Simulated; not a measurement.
The crystal is MgO (Periclase).

The database entry behind the starting cell differs from later determinations by our own check (about 0.1 % long), so it need not match the best structure at ambient conditions.

```
Mg O
1.0
     0.00000    2.10850    2.10850
     2.10850    0.00000    2.10850
     2.10850    2.10850    0.00000
Mg O
1 1
Direct
  0.00000 0.00000 0.00000
  0.50000 0.50000 0.50000
```

The cell and positions come from the Crystallography Open Database and are kept as given unless a step says otherwise. PAW set soft_2, made with PBE.

Gaps computed with an electronic-structure code without a self-energy: PBE 4.71 eV.

Question: What gap should G0W0 on PBE give (6×6×6 mesh, 120 empty bands, screening to 200 eV, default PAW files)?

About 7.22 eV: on its mesh the run moves the gap from 4.71 eV by +2.51 eV. Bands and cutoff are finite, so the gap is not at the basis limit. The miss can reach some tenths of an eV and take either sign; the mesh is an error of its own.

What the underlying runs cost (PBE, MgO, 2 atoms, cutoff 420 eV), all on 1 × NVIDIA H100 80GB HBM3 (shared by up to 6 runs) with 3 threads of AMD EPYC 7R13 (Zen 3), shared host:

| run | k-mesh | empty bands | screening cutoff | frequencies | wall time |
| --- | --- | --- | --- | --- | --- |
| SCF and bands | 10×10×10 | – | – | – | 4.2 s |
| G0W0 | 6×6×6 | 120 | 200 eV | contour deformation | 9.9 s |

[Paths, hosts, dates, memory and timing lines, banners, echoed tables and standing remarks are left out of the program output.]

[Logs are printed without paths, hosts, clocks, repeated set-up lines and the standing remarks that a program may print on its own settings, such as how far it seeks lower states.]

[Runs of the session that timed out or met a known fault of the program may be left out.]

[Cells called generated may have been cut or substituted from an entry of the Crystallography Open Database or the Materials Project.]

[Hosts, paths, dates, database ids (printed as entryN), source tags and the programs' standing remarks are cut or masked in the printed files.]
